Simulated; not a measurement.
**TaC (Fm-3m): phonons up a ladder of methods**

Wanted: the same phonon run on TaC (Fm-3m) at several levels of theory.

Program: an electronic-structure code. Level of theory: DFT PBEsol, scalar-relativistic, plane waves, PAW, in the first sound run; inputs show where later runs differ. Results are calculated unless marked as measured.

This is a report of a sequence of runs, with most program output left out.

The database entry behind the starting cell differs from later determinations by our own check (0.1 to 0.3 % short, probably kX units), so it need not match the best structure at ambient conditions.

## Step 1: The starting structure

The structure is cubic, space group Fm-3m (No. 225). The conventional cell has a = 4.446 Å, b = 4.446 Å, c = 4.446 Å, α = 90.00°, β = 90.00°, γ = 90.00°. Nearest to Ta lie 6 C at 2.22 Å. Nearest to C lie 6 Ta at 2.22 Å. Farther neighbours are not listed.

## Step 2: Bringing the structure to rest

Harmonic phonons are second derivatives at a point where the forces vanish, and they are wanted at zero stress, so atoms and cell are relaxed first.

File input.yaml:

```yaml
crystal:
  lattice:
    - [0.0, 2.223, 2.223]
    - [2.223, 0.0, 2.223]
    - [2.223, 2.223, 0.0]
  atoms:
    - { symbol: Ta, position: [0.0, 0.0, 0.0] }
    - { symbol: C, position: [0.5, 0.5, 0.5] }
kpoints:
  mp_grid: { grid: [16, 16, 16] }
hamiltonian:
  xc: pbesol
scf:
  occupations: { method: gaussian, width: 0.1 }
output:
  forces: true
  stress: true
  eigenvalues: true
  write_density: true
  write_potential: true
  elf: true
  volumetric_format: npy
relax:
  adjacent_minimum: "off"
  f_tol: 0.005
  max_steps: 80
  cell: { stress_tol: 0.05 }
```

The run is started by

```sh
$ dft run input.yaml --threads 4 --pin off --max-ram 16384MiB --backend cpu --events-out ev --progress --plain --runs-dir out
```

It took 3.6 s on 4 threads of Arm Neoverse V1, shared host; peak memory 0.35 GiB; 13 s of CPU time.

Step by step:

```tsv
step	energy less that of the first step (eV)	largest force component (eV/Å)	pressure (GPa)	volume (Å³)
1	0.0000	0.0000	-1.47	21.97
2	-0.0006	0.0000	0.87	21.82
3	-0.0006	0.0000	-0.01	21.88
4*	-0.0004	0.0000	-0.02	21.88
```

Relaxation steps marked * repeat the geometry before them on a plane-wave basis chosen anew for their cell, so energy and pressure can jump there.

Forces are held to the 48 operations that the run works with; a distortion that breaks them can't arise in this run.

```tsv
conventional cell, symmetrised	before	after	change
a (Å)	4.446	4.440	-0.1 %
b (Å)	4.446	4.440	-0.1 %
c (Å)	4.446	4.440	-0.1 %
volume (Å³/atom)	10.99	10.94	-0.4 %
```

Final coordinates:

```cif
data_structure
_symmetry_space_group_name_H-M 'P 1'
_symmetry_Int_Tables_number 1
_cell_length_a 3.1394
_cell_length_b 3.1394
_cell_length_c 3.1394
_cell_angle_alpha 60.000
_cell_angle_beta 60.000
_cell_angle_gamma 60.000
_cell_volume 21.88
loop_
_atom_site_label
_atom_site_type_symbol
_atom_site_fract_x
_atom_site_fract_y
_atom_site_fract_z
_atom_site_occupancy
Ta1 Ta 0.00000 0.00000 0.00000 1
C2 C 0.50000 0.50000 0.50000 1
```

This step gave:

* pressure: -0.01642 GPa
* volume per atom: 10.94 Å³
* gap on the k-mesh: 0 eV

Valence density in the ac plane of the conventional cell at fractional y = 0.000, with atoms of Ta and C within 0.2 Å of it. It is the smooth field of the valence electrons, not physical close to the nuclei.

Ten even steps from '0' (0.3 e/Å³) to '9' (4.4 e/Å³), each cell a mean:
```
99400233210279
85100122100037
21000001000002
00000001000000
11000145300001
32101599830012
33102898951123
32102799940023
21000378510012
10000022100000
10000000000000
53000011100014
98300123210159
89511233310289
```
Columns run along a (4.4 Å), rows up along c (4.4 Å), edges of the conventional cell, whose origin can differ from the input's. Atoms in or near the plane, at fractional coordinates: Ta at (0.00, 0.00), Ta at (0.50, 0.50), C at (0.50, 0.00), C at (0.00, 0.50).

ELF in the ac plane of the conventional cell at fractional y = 0.000, with atoms of Ta and C within 0.2 Å of it. It is the smooth field of the valence electrons, not physical close to the nuclei.

Ten even steps from '_' (0.12) to '@' (0.76), each cell a mean:
```
--%%##::##@@==::##@@==--%%++
%%%%--..**@@@@@@@@%%--..**%%
==::__..==**######++--....--
------::....::::::..::----==
@@@@##--__--####++::..++%%@@
**%%@@--::%%%%**%%++::##@@##
__**@@--==%%--__**##::##@@::
::##@@==--%%++--%%##::##@@==
@@@@%%--..**%%%%%%--..**@@@@
####++--....--==::__..==**##
::::..::----==------::....::
##++::..++%%@@@@@@##--__--##
**%%++::##@@##**%%@@--::%%%%
__**##::##@@::__**@@--==%%--
```
Columns run along a (4.4 Å), rows up along c (4.4 Å), edges of the conventional cell, whose origin can differ from the input's. Atoms in or near the plane, at fractional coordinates: Ta at (0.00, 0.00), Ta at (0.50, 0.50), C at (0.50, 0.00), C at (0.00, 0.50).

Electrostatic potential energy in the ac plane of the conventional cell at fractional y = 0.000, with atoms of Ta and C within 0.2 Å of it. With pseudopotentials it is smooth inside the atoms' cores, unlike the true potential.

Ten even steps from '_' (-65 eV) to '@' (19 eV), each cell a mean:
```
__::**%%@@##::..==%%@@##==..
--++##@@@@@@##**%%@@@@%%**==
####@@@@@@@@@@@@@@@@@@@@%%##
@@@@@@@@@@@@%%%%%%@@@@@@@@@@
%%@@@@@@@@##**++**%%@@@@@@%%
--**@@@@##++::..--**%%@@%%==
__--%%@@##--____..++%%@@**..
..==%%@@##==..__::**%%@@##::
**%%@@@@%%**==--++##@@@@@@##
@@@@@@@@@@%%######@@@@@@@@@@
%%%%@@@@@@@@@@@@@@@@@@@@@@%%
++**%%@@@@@@%%%%@@@@@@@@##**
..--**%%@@%%==--**@@@@##++::
__..++%%@@**..__--%%@@##--__
```
Columns run along a (4.4 Å; values clipped at the 3rd and 97th percentile), rows up along c (4.4 Å), edges of the conventional cell, whose origin can differ from the input's. Atoms in or near the plane, at fractional coordinates: Ta at (0.00, 0.00), Ta at (0.50, 0.50), C at (0.50, 0.00), C at (0.00, 0.50).

In this step the volume went from 10.99 to 10.94 Å³/atom.

## Step 3: Tight relaxation

Phonons need a cell at rest on their own settings, so the relaxation is repeated with tight tolerances on forces and stress, using the mesh and the filling of the phonon run that follows.

File input.yaml:

```yaml
crystal:
  lattice:
    - [0.0, 2.2198558545, 2.2198558545]
    - [2.2198558545, 0.0, 2.2198558545]
    - [2.2198558545, 2.2198558545, 0.0]
  atoms:
    - { symbol: Ta, position: [0.0, 0.0, 0.0] }
    - { symbol: C, position: [0.5, 0.5, 0.5] }
kpoints:
  mp_grid: { grid: [16, 16, 16] }
hamiltonian:
  xc: pbesol
scf:
  occupations: { method: methfessel_paxton, width: 0.2 }
output:
  forces: true
  stress: true
  eigenvalues: true
relax:
  adjacent_minimum: "off"
  f_tol: 0.001
  max_steps: 60
  cell: { stress_tol: 0.01 }
```

Wall time 3.1 s (4 threads); peak memory 0.35 GiB; 11 s of CPU time.

Little changed from the start: no atom moved by 0.005 Å and no cell edge by 0.1 %.

This step gave:

- pressure: 3.31e-4 GPa

The forces vanish by symmetry and the pressure is 0.000 GPa, within the tolerances set. The cell now holds 10.94 Å³/atom.

## Step 4: Phonons at this level, spin none, level PBEsol, PAW

Phonons at the base level, against which the other rungs are read.

input.yaml, the sections that differ from step 3:

```yaml
crystal:
  lattice:
    - [0.0, 2.2197748542, 2.2197748542]
    - [2.2197748542, 0.0, 2.2197748542]
    - [2.2197748542, 2.2197748542, 0.0]
  atoms:
    - { symbol: Ta, position: [0.0, 0.0, 0.0] }
    - { symbol: C, position: [0.5, 0.5, 0.5] }
output:
  eigenvalues: true
phonons:
  method: dfpt
# kpoints, hamiltonian, scf: as in step 3
# relax: removed
```

Wall time 8.4 s (4 threads); peak memory 0.59 GiB; 31 s of CPU time.

This step gave:

| Quantity | Value |
| --- | --- |
| sum-rule residual before enforcement | 3.14e-5 eV/Å² |
| point group | m-3m |
| highest optical mode at the zone centre (no LO-TO term) | 564.8 cm⁻¹ |
| lowest optical zone-centre mode | 564.8 cm⁻¹ |

Patterns of degenerate modes are one choice out of their space. The modes at Γ (shares of kinetic energy by element, %):

```tsv
mode	frequency (cm⁻¹)	symmetry	Ta %	C %
1	0.0	acoustic	94	6
2	0.0	acoustic	94	6
3	0.0	acoustic	94	6
4	564.8	T1u	6	94
5	564.8	T1u	6	94
6	564.8	T1u	6	94
```

Displacements in mode 6 (564.8 cm⁻¹), the largest set to 1:
```
Ta1  0.00  0.00 -0.07
C2   0.00  0.00  1.00
```

Acoustic zeros apart, the lowest mode solved is real, 565 cm⁻¹.

## Step 5: Relaxation at the next level, spin none, level LDA, PAW

LDA is the simplest rung. It overbinds, so a smaller cell is to be expected. The cell is relaxed at this level first, starting from the base cell; the level goes from PBEsol, PAW to LDA, PAW.

This step: DFT LDA, scalar-relativistic, plane waves, PAW.

input.yaml, the sections that differ from step 4:

```yaml
hamiltonian:
  xc: lda
output:
  forces: true
  stress: true
  eigenvalues: true
relax:
  adjacent_minimum: "off"
  f_tol: 0.001
  max_steps: 60
  cell: { stress_tol: 0.01 }
# crystal, kpoints, scf: as in step 4
# phonons: removed
```

Wall time 5.3 s (4 threads); peak memory 0.34 GiB.

The steps of the relaxation:

```tsv
step	energy less that of the first step (eV)	largest force component (eV/Å)	pressure (GPa)	volume (Å³)
1	0.0000	0.0000	-6.08	21.88
2	-0.0061	0.0000	3.78	21.28
3	-0.0081	0.0000	-0.10	21.50
4	-0.0081	0.0000	0.00	21.50
5*	-0.0073	0.0000	-0.05	21.50
6	-0.0074	0.0000	0.00	21.49
7*	-0.0074	0.0000	0.00	21.49
```

Relaxation steps marked * repeat the geometry before them on a plane-wave basis chosen anew for their cell, so energy and pressure can jump there.

Forces are held to the 48 operations that the run works with; a distortion that breaks them can't arise in this run.

```tsv
conventional cell, symmetrised	before	after	change
a (Å)	4.440	4.414	-0.6 %
b (Å)	4.440	4.414	-0.6 %
c (Å)	4.440	4.414	-0.6 %
volume (Å³/atom)	10.94	10.75	-1.7 %
```

The relaxed structure:

```xyz
2
Lattice="0.0000 2.2068 2.2068 2.2068 0.0000 2.2068 2.2068 2.2068 0.0000" Properties=species:S:1:pos:R:3 pbc="T T T"
Ta    0.0000    0.0000    0.0000
C     2.2068    2.2068    2.2068
```

Numbers from this step:

- pressure: -0.001101 GPa
- volume per atom: 10.75 Å³

The volume is 10.75 Å³/atom, -1.7 % against the base level.

## Step 6: Phonons at this level, spin none, level LDA, PAW

Phonons at this level's own cell.

input.yaml, the sections that differ from step 5:

```yaml
crystal:
  lattice:
    - [0.0, 2.206817296, 2.206817296]
    - [2.206817296, 0.0, 2.206817296]
    - [2.206817296, 2.206817296, 0.0]
  atoms:
    - { symbol: Ta, position: [0.0, 0.0, 0.0] }
    - { symbol: C, position: [0.5, 0.5, 0.5] }
output:
  eigenvalues: true
phonons:
  method: dfpt
# kpoints, hamiltonian, scf: as in step 5
# relax: removed
```

The job ended after 8.2 s (4 threads; peak memory 0.58 GiB; 30 s of CPU time).

Patterns of degenerate modes are one choice out of their space. Modes at Γ, with each element's share of the kinetic energy:

```tsv
mode	frequency (cm⁻¹)	symmetry	Ta %	C %
1	0.0	acoustic	94	6
2	0.0	acoustic	94	6
3	0.0	acoustic	94	6
4	573.9	T1u	6	94
5	573.9	T1u	6	94
6	573.9	T1u	6	94
```

The highest optical mode at the zone centre (no LO-TO term) is 573.9 cm⁻¹, +9.1 cm⁻¹ against the base run, at a volume -1.7 % from the base.

## Step 7: Relaxation at the next level, spin none, level PBE, PAW

PBE is the common GGA; it tends to give cells a little large. The cell is relaxed at this level first, starting from the base cell; the level goes from PBEsol, PAW to PBE, PAW.

This step: DFT PBE, scalar-relativistic, plane waves, PAW.

File input.yaml:

```yaml
crystal:
  lattice:
    - [0.0, 2.2197748542, 2.2197748542]
    - [2.2197748542, 0.0, 2.2197748542]
    - [2.2197748542, 2.2197748542, 0.0]
  atoms:
    - { symbol: Ta, position: [0.0, 0.0, 0.0] }
    - { symbol: C, position: [0.5, 0.5, 0.5] }
kpoints:
  mp_grid: { grid: [16, 16, 16] }
hamiltonian:
  xc: pbe
scf:
  occupations: { method: methfessel_paxton, width: 0.2 }
output:
  forces: true
  stress: true
  eigenvalues: true
relax:
  adjacent_minimum: "off"
  f_tol: 0.001
  max_steps: 60
  cell: { stress_tol: 0.01 }
```

The job ended after 5.3 s (4 threads; peak memory 0.35 GiB).

Relaxation path:

```tsv
step	energy less that of the first step (eV)	largest force component (eV/Å)	pressure (GPa)	volume (Å³)
1	0.0000	0.0000	8.22	21.88
2	-0.0078	0.0000	-4.18	22.70
3	-0.0122	0.0000	-0.16	22.42
4	-0.0123	0.0000	0.00	22.40
5*	-0.0134	0.0000	0.06	22.40
6	-0.0134	0.0000	0.00	22.41
7*	-0.0134	0.0000	0.00	22.41
```

Relaxation steps marked * repeat the geometry before them on a plane-wave basis chosen anew for their cell, so energy and pressure can jump there.

Forces are held to the 48 operations that the run works with; a distortion that breaks them can't arise in this run.

```tsv
conventional cell, symmetrised	before	after	change
a (Å)	4.440	4.475	+0.8 %
b (Å)	4.440	4.475	+0.8 %
c (Å)	4.440	4.475	+0.8 %
volume (Å³/atom)	10.94	11.20	+2.4 %
```

The relaxed structure:

```xyz
2
Lattice="0.0000 2.2377 2.2377 2.2377 0.0000 2.2377 2.2377 2.2377 0.0000" Properties=species:S:1:pos:R:3 pbc="T T T"
Ta    0.0000    0.0000    0.0000
C     2.2377    2.2377    2.2377
```

The volume is 11.20 Å³/atom, +2.4 % against the base level.

## Step 8: Phonons at this level, spin none, level PBE, PAW

input.yaml, the sections that differ from step 7:

```yaml
crystal:
  lattice:
    - [0.0, 2.237656607, 2.237656607]
    - [2.237656607, 0.0, 2.237656607]
    - [2.237656607, 2.237656607, 0.0]
  atoms:
    - { symbol: Ta, position: [0.0, 0.0, 0.0] }
    - { symbol: C, position: [0.5, 0.5, 0.5] }
output:
  eigenvalues: true
phonons:
  method: dfpt
# kpoints, hamiltonian, scf: as in step 7
# relax: removed
```

Run time: 8.3 s. Hardware: 4 threads; peak memory 0.6 GiB; 31 s of CPU time.

The highest optical mode at the zone centre (no LO-TO term) is 541.5 cm⁻¹, -23.3 cm⁻¹ against the base run, at a volume +2.4 % from the base.

## Step 9: Relaxation at the next level, spin none, level PBE+D3(BJ), PAW

PBE is the common GGA; it tends to give cells a little large. A dispersion correction is added, which pulls weakly bound parts together and so changes the cell and the soft modes. The cell is relaxed at this level first, starting from the base cell; the level goes from PBEsol, PAW to PBE+D3(BJ), PAW. More than one thing changes, so a shift can't be laid on one alone.

This step: DFT PBE+D3(BJ), scalar-relativistic, plane waves, PAW.

File input.yaml:

```yaml
crystal:
  lattice:
    - [0.0, 2.2197748542, 2.2197748542]
    - [2.2197748542, 0.0, 2.2197748542]
    - [2.2197748542, 2.2197748542, 0.0]
  atoms:
    - { symbol: Ta, position: [0.0, 0.0, 0.0] }
    - { symbol: C, position: [0.5, 0.5, 0.5] }
kpoints:
  mp_grid: { grid: [16, 16, 16] }
hamiltonian:
  xc: pbe
  dispersion: d3bj
scf:
  occupations: { method: methfessel_paxton, width: 0.2 }
output:
  forces: true
  stress: true
  eigenvalues: true
relax:
  adjacent_minimum: "off"
  f_tol: 0.001
  max_steps: 60
  cell: { stress_tol: 0.01 }
```

The job ended after 3.1 s (4 threads; peak memory 0.35 GiB).

The steps of the relaxation:

```tsv
step	energy less that of the first step (eV)	largest force component (eV/Å)	pressure (GPa)	volume (Å³)
1	0.0000	0.0000	1.10	21.88
2	0.0000	0.0000	-0.61	21.98
3	-0.0001	0.0000	0.00	21.95
4*	-0.0002	0.0000	0.01	21.95
```

Relaxation steps marked * repeat the geometry before them on a plane-wave basis chosen anew for their cell, so energy and pressure can jump there.

Forces are held to the 48 operations that the run works with; a distortion that breaks them can't arise in this run.

```tsv
conventional cell, symmetrised	before	after	change
a (Å)	4.440	4.444	+0.1 %
b (Å)	4.440	4.444	+0.1 %
c (Å)	4.440	4.444	+0.1 %
volume (Å³/atom)	10.94	10.97	+0.3 %
```

The relaxed structure:

```xyz
2
Lattice="0.0000 2.2221 2.2221 2.2221 0.0000 2.2221 2.2221 2.2221 0.0000" Properties=species:S:1:pos:R:3 pbc="T T T"
Ta    0.0000    0.0000    0.0000
C     2.2221    2.2221    2.2221
```

The volume is 10.97 Å³/atom, +0.3 % against the base level.

(Continued in part 2 of 2.)

[Logs are printed without paths, hosts, clocks, repeated set-up lines and the standing remarks that a program may print on its own settings, such as how far it seeks lower states.]

[Hosts, paths, dates, database ids (printed as entryN), source tags and the programs' standing remarks are cut or masked in the printed files.]
